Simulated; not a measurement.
# Charge state +1 of Be_Zn in ZnO (P6_3mc), part 2 of 2

Wanted: the geometry of Be_Zn at charge +1 in ZnO (P6_3mc), and the states that it brings. We take a cell of 72 host atoms with 1 Zn taken out and 1 Be put in.

Plane-wave PAW DFT, r2SCAN; relaxation and single points of a defect supercell at fixed charge in a uniform background.

So far: Starting point; Relaxation, r2SCAN.

### 3. Single point

Level of this step: plane-wave PAW DFT, r2SCAN; single point of a charged defect supercell on the structure relaxed with r2SCAN; PAW set soft_1.

Defect states can disperse in a cell of this size, so the energy is taken again at a 2×2×2 shifted mesh, on the relaxed structure. This run also reports how far each state near the gap is spread, and the spin density at the nuclei.

The sampling is now a 2×2×2 shifted mesh.

qp1_M1.point/input.yaml reads:

```yaml
crystal:
  checkpoint: "../qp1_M1.relax.run"
  host: checkpoint
total_charge: 1
basis:
  ecutwfc: 500
  xc_grid: 2
hamiltonian:
  xc: r2scan
  pseudopotentials: { kind: paw, paw: { folder: soft_1 } }
kpoints:
  mp_grid: { grid: [2, 2, 2], shift: [0.5, 0.5, 0.5] }
magnetization:
  spin_polarized: true
  initial_magnetization: 1
  spin_locking: { lock_magnetization: hard }
scf:
  occupations: { method: fermi_dirac, width: 0.01 }
  max_iter: 60
output:
  forces: true
  eigenvalues: true
  charged_corrections:
    epsilon: [5.3, 5.3, 5.34]
    static_epsilon: [10.07, 10.07, 10.93]
    defect_position: [0.444444, 0.555556, 0.500209]
  eigenstates: { localisation: true }
  populations: true
  efg: {}
checkpoint:
  read: "../qp1_M1.relax.run"
  write: "../qp1_M1.point.run"
  compress: false
  write_wavefunctions: false
  write_every: 100000
```

Run with:

```console
dft run input.yaml --threads 4 --pin off --max-ram 15073MiB --backend cpu --events-out ev --progress --plain --runs-dir out
```

Numbers of over 12 decimals in the logs are rounded to 6 here.

Output:

```text
[...]
crystal.checkpoint: the structure is that of <dir>, a `relax` run, at its step 7: its result, under r2scan at a charge of 1 e; 72 atoms read, 0 with a starting moment; crystal.structure_sha256 for this input is
[...]
Crystal: 72 atoms, lattice volume = 850.248 Å³
Basis set: ecut = 500 eV, 21561 PW (Γ), exchange–correlation on 144×144×160 points (8 copies of the dense FFT grid, shifted against one another)
Bands: 391, of which v1, the nominal top of the filled ones, is band 319 counted from 1 (318 counted from 0)
Symmetry: 1 space group operations
[...]
k-points: 4 of 8 (time reversal used)
[...]
Stability of the state it starts from, as read at its close in the collinear treatment: not read, because the mixer in use, unlike msr1, does not test its closes by its own steps (another_mixer); its run was given moments
Starting moments: Σ|m| = 1 μB on 72 of 72 sites; this step starts from the density that it was given
[...]
SCF iter   1: F=—  HF=-136993.849201 eV  |F-HF|=—  |Δ(HF+E_count)|=         —  Δρ=1.94e-3 (↑6.14e-4 ↓1.94e-3)  dr2=1.49e-2  dr2_τ=2.62e-4  dr2_m=9.55e-3  M=1.000 μB ∫|m|=1.225 μB  β_m=1.20  ethr=2.15e-6  ⟨swp⟩=4.5  Hψ=20859  notcnv=0
[...]
spin=Collinear: Kerker preconditioning applied to the charge; magnetization (m = ρ↑ − ρ↓) channel mixes plain (no charge-response kernel on spin).
SCF iter   2: F=—  HF=-136993.853474 eV  |F-HF|=—  |Δ(HF+E_count)|=   4.27e-3  Δρ=7.17e-4 (↑6.56e-4 ↓7.17e-4)  dr2=8.19e-3  dr2_τ=4.97e-5  dr2_m=6.02e-5  M=1.000 μB ∫|m|=1.227 μB  β_m=1.20  ethr=2.15e-6  ⟨swp⟩=2.0  Hψ=6256  notcnv=0  κ⁻¹=1.0e0(r=1)
[...]
SCF iter  11: F=-136993.858862 eV  HF=-136993.858862 eV  |F-HF|=9.02e-10  |Δ(HF+E_count)|=   1.20e-7  Δρ=1.27e-6 (↑1.13e-6 ↓1.27e-6)  dr2=3.04e-8  dr2_τ=1.90e-10  dr2_m=3.80e-10  M=1.000 μB ∫|m|=1.226 μB  ethr=1.57e-11  ⟨swp⟩=4.6  Hψ=9092  notcnv=0
SCF 1 converged in 11 iterations: F = -136993.858862 eV  dr2 = 3.04e-8
[...]
this state was not tested for a lower state beside it, because the mixer in use, unlike msr1, does not test its closes by its own steps (another_mixer; see scf.mixing.algorithm and scf.lower_state_search)
SCF converged after 11 iterations
Magnetization: 1.0000 μB (319.0000 up, 318.0000 down)
Absolute magnetization: 1.2317 μB (∫|ρ↑−ρ↓|, with the PAW one-centre terms)
[...]
Per-site moments (μB) at R_I (Å): [(0.00798563, 0.813233), (0.00865116, 0.814836), (0.020177, 0.812934), [... 69 left out ...]
Free energy (F): -136993.858862 eV
[...]
Internal energy: -136993.853972 eV  (E = F + TS)
E sigma→0 (E₀):  -136993.856417 eV
Entropy (-TS):   -0.004890 eV (-0.068 meV/atom)
Fermi energy:    6.553582 (↑ 7.672249, ↓ 6.530778) eV
[...]
--- Forces (eV/Å), atoms counted from 1 ---
  atom   1  Zn    -0.01218210     0.00868659     0.00635676
  atom   2  Zn    -0.00873079     0.00070044     0.01014150
  [... 6 atoms left out ...]
  atom   9  Zn    -0.00206167    -0.00761727     0.01138935
  [... 1 atom left out ...]
  atom  11  O      0.01199432    -0.01249221     0.00548166
  [... 21 atoms left out ...]
  atom  33  Zn     0.00079239     0.00449282     0.00389444
  [... 1 atom left out ...]
  atom  35  O      0.00109445    -0.00225731    -0.00777861
  [... 1 atom left out ...]
  atom  37  Zn     0.00907628    -0.00077011     0.00446517
  atom  38  Be    -0.02328129     0.00789356    -0.02666837
  [... 1 atom left out ...]
  atom  40  O     -0.01055806     0.00471464     0.00047769
  atom  41  Zn     0.00887919     0.00623663     0.00878286
  [... 1 atom left out ...]
  atom  43  O      0.01585278    -0.00933737     0.00408461
  [... 1 atom left out ...]
  atom  45  Zn     0.02200480     0.00292560     0.00072838
  [... 27 atoms left out ...]
  max |Σ_I F_I| component: 7.38e-3 eV/Å
--- PAW observables at the nuclei: V_zz in 10²¹ V/m², potentials from the cell's mean, atoms counted from 1 ---
  [... 16 lines on atoms farther from the defect left out ...]
  atom   9  Zn V_zz =    -1.001647   η = 0.1661   by run symmetry: allowed
            electrostatic potential = -3945.467909 V   contact ρ = 169865.192107 e/Å³   contact ρ_s (e/Å³): all electrons -0.124033, valence -0.115678
  [... 2 lines on atoms farther from the defect left out ...]
  atom  11  O  V_zz =    +0.649896   η = 0.2910   by run symmetry: allowed
[...]
atom  33  Zn V_zz =    -0.967719   η = 0.2597   by run symmetry: allowed
[...]
atom  35  O  V_zz =    +0.583714   η = 0.5378   by run symmetry: allowed
[...]
atom  37  Zn V_zz =    +1.422187   η = 0.0673   by run symmetry: allowed
[...]
atom  38  Be V_zz =    -0.029830   η = 0.3198   by run symmetry: allowed
[...]
atom  40  O  V_zz =    -0.189562   η = 0.9693   by run symmetry: allowed
[...]
atom  41  Zn V_zz =    -1.002606   η = 0.2048   by run symmetry: allowed
[...]
atom  43  O  V_zz =    +0.643073   η = 0.2964   by run symmetry: allowed
[...]
atom  45  Zn V_zz =    +1.359009   η = 0.1035   by run symmetry: allowed
[...]
F Makov-Payne    = n/a  (the rows are of the electrons' constant alone; dft place-levels tells what screens the charge)
[...]
--- Band table (eV; the first three rows and the last of 8) ---
[...]
[... further k-points left out ...]
--- Löwdin populations: 72 sites ---
  site symbol       q [e]    m [muB]
     0     Zn     10.5122     0.0040
     1     Zn     10.5118     0.0043
  [... 6 atoms left out ...]
     8     Zn     10.5179     0.0030
  [... 1 atom left out ...]
    10      O      7.2959     0.0131
  [... 21 atoms left out ...]
    32     Zn     10.5179     0.0030
  [... 1 atom left out ...]
    34      O      7.2956     0.0145
  [... 1 atom left out ...]
    36     Zn     10.5133     0.0036
    37     Be      0.4375    -0.0006
  [... 1 atom left out ...]
    39      O      7.3023     0.0184
    40     Zn     10.5181     0.0030
  [... 1 atom left out ...]
    42      O      7.2960     0.0130
  [... 1 atom left out ...]
    44     Zn     10.5134     0.0036
  [... 27 atoms left out ...]
  spilling = 0.009227 (of n_electrons = 637.000000)
```

Run time: 7.9 min. Hardware: 4 threads of Arm Neoverse V1, shared host; peak memory 8.2 GiB; 31 min of CPU time.

Under r2SCAN at a 2×2×2 shifted mesh the largest force component on this structure is 0.03 eV/Å.

States next to the filling edge at the first k-point, on the run's own zero (eigenstates.tsv). The participation number counts the atoms that a state is spread over, of 72; bands count from 0.

```tsv
spin	band	energy (eV)	occupation	participation	largest share on	share
down	313	6.257	1.00	57.5	O72	0.03
down	314	6.275	1.00	54.5	O31	0.04
down	315	6.299	1.00	58.7	O32	0.03
down	316	6.335	1.00	52.7	O39	0.05
down	317	6.437	1.00	60.0	O72	0.03
down	318	6.517	0.81	60.1	O56	0.03
down	319	9.374	0.00	70.7	O51	0.02
down	320	10.203	0.00	59.0	O27	0.03
down	321	10.283	0.00	58.4	Zn34	0.03
down	322	10.539	0.00	68.7	O55	0.02
down	323	11.123	0.00	57.4	O23	0.03
up	313	6.219	1.00	56.9	O15	0.03
up	314	6.234	1.00	57.3	O31	0.03
up	315	6.256	1.00	57.5	O32	0.03
up	316	6.292	1.00	52.7	O39	0.04
up	317	6.399	1.00	60.2	O72	0.03
up	318	6.475	1.00	60.6	O56	0.03
up	319	9.352	0.00	70.8	O51	0.02
up	320	10.183	0.00	59.0	O27	0.03
up	321	10.263	0.00	58.4	Zn34	0.03
up	322	10.518	0.00	68.7	O55	0.02
up	323	11.104	0.00	57.4	O23	0.03
```

Valence electrons by atom (Löwdin), nearest atoms first, with the excess over far atoms of the same element, which can also hold differences between inequivalent host sites (the log counts sites from 0):

```tsv
atom	distance from the centre (Å)	electrons	excess
Be38	0.02	0.437	-
O35	1.71	7.296	0.000
O43	1.72	7.296	0.000
O40	1.72	7.302	0.007
O11	1.72	7.296	0.000
Zn33	3.12	10.518	0.007
Zn37	3.12	10.513	0.002
Zn45	3.12	10.513	0.002
```

The atoms' spheres hold 1.05 of the 1 μB, none over 0.03 μB.

Isotropic hyperfine couplings from the contact spin densities (Fermi contact term with core polarisation, no dipolar part), the largest:

```tsv
atom	isotope	distance from the centre (Å)	contact spin density (e/Å³)	A (MHz)
Zn50	67Zn	7.65	-0.177	-7.3
Zn18	67Zn	7.64	-0.174	-7.2
Zn21	67Zn	4.56	-0.170	-7.1
Zn61	67Zn	5.58	-0.169	-7.0
Zn29	67Zn	5.58	-0.169	-7.0
Zn69	67Zn	4.55	-0.168	-7.0
Zn5	67Zn	4.55	-0.168	-7.0
Zn58	67Zn	6.12	-0.166	-6.9
Zn26	67Zn	6.12	-0.166	-6.9
Zn10	67Zn	6.12	-0.165	-6.9
```

From the caveats of place-levels on the r2SCAN run of this state at a 2×2×2 shifted mesh, each cut to its opening words:

- charge +1 (1 μB): it parts from the run at its places by a charge that spreads by about 3.4 Å along one vector (1.5 Å or more is wide), by its potential at epsilon [5.3, 5.3, [...]
- charge +1 (1 μB): a band-filling correction moves a carrier to the host's band edge, which changes its energy by -0.235 eV
- charge +1 (1 μB): its displacements don't fall off away from the defect: farther atoms stand 0.019 Å off the host's places
- charge +1 (1 μB): its moments are held at its close (magnetization.spin_locking), by a field of 0.023 eV a Bohr magneton, and its energy and levels are of the state that this [...]
- charge +1 (1 μB): flagged: stability check not made

### 4. Outcome

* charge: +1
* total moment: 1.00 μB, locked in the input
* energy gained in the first finished relaxation of this state as set up: 2.47 eV, from the randomly displaced start
* largest displacement from the ideal sites: 0.26 Å
* neighbours of Be38: O 1.70, O 1.72, O 1.72, O 1.72, Zn 3.10, Zn 3.10, Zn 3.10, Zn 3.14, Zn 3.14, Zn 3.14 Å
* move of Be38 off its site: 0.02 Å
* states at the filling edge: filled in part

What this shows: At charge +1 the cell relaxes by 2.47 eV from its start (a figure that depends in part on that start) in its first finished relaxation; after the last one (r2SCAN) atoms stand up to 0.26 Å from the ideal sites. place-levels (r2SCAN) holds charge +1 at 1 μB, and puts (+1/0) at 0.00 eV (with band filling) above the valence top, with a gap of 1.23 eV. The energy fell by 2.471 eV from the randomly displaced start; against the sites as typed, O40 ends farthest off, by 0.26 Å, once the mean shift is taken out. Against a neutral run at the same places, place-levels reads the difference in charge as wide (3.42 Å where it is widest against the cell, wide from 1.46 Å); the carrier so read can be that of either run. Under r2SCAN at a 2×2×2 shifted mesh, some levels at the filling edge are filled in part, under a smearing of 0.01 eV. Under r2SCAN at a 2×2×2 shifted mesh, the place-levels run that reads this state adds a band-filling term of -0.23 eV, which it does where it finds carriers beyond a band edge of the host. Under r2SCAN the spin or a carrier reads as spread out; as far as it is, those hyperfine couplings shrink as the cell grows and aren't those of a centre alone. What this leaves open: r2SCAN makes the gap too small and tends to spread out bound carriers.

[Logs are printed without paths, hosts, clocks, repeated set-up lines and the standing remarks that a program may print on its own settings, such as how far it seeks lower states.]

[Hosts, paths, dates, database ids (printed as entryN), source tags and the programs' standing remarks are cut or masked in the printed files.]

[A defect's name tells the site on which it was built; relaxed atoms can leave that site.]

[For some hosts the program warned that the k-mesh of the response run may be too coarse for force constants and the static dielectric constant; such warnings are not shown here.]
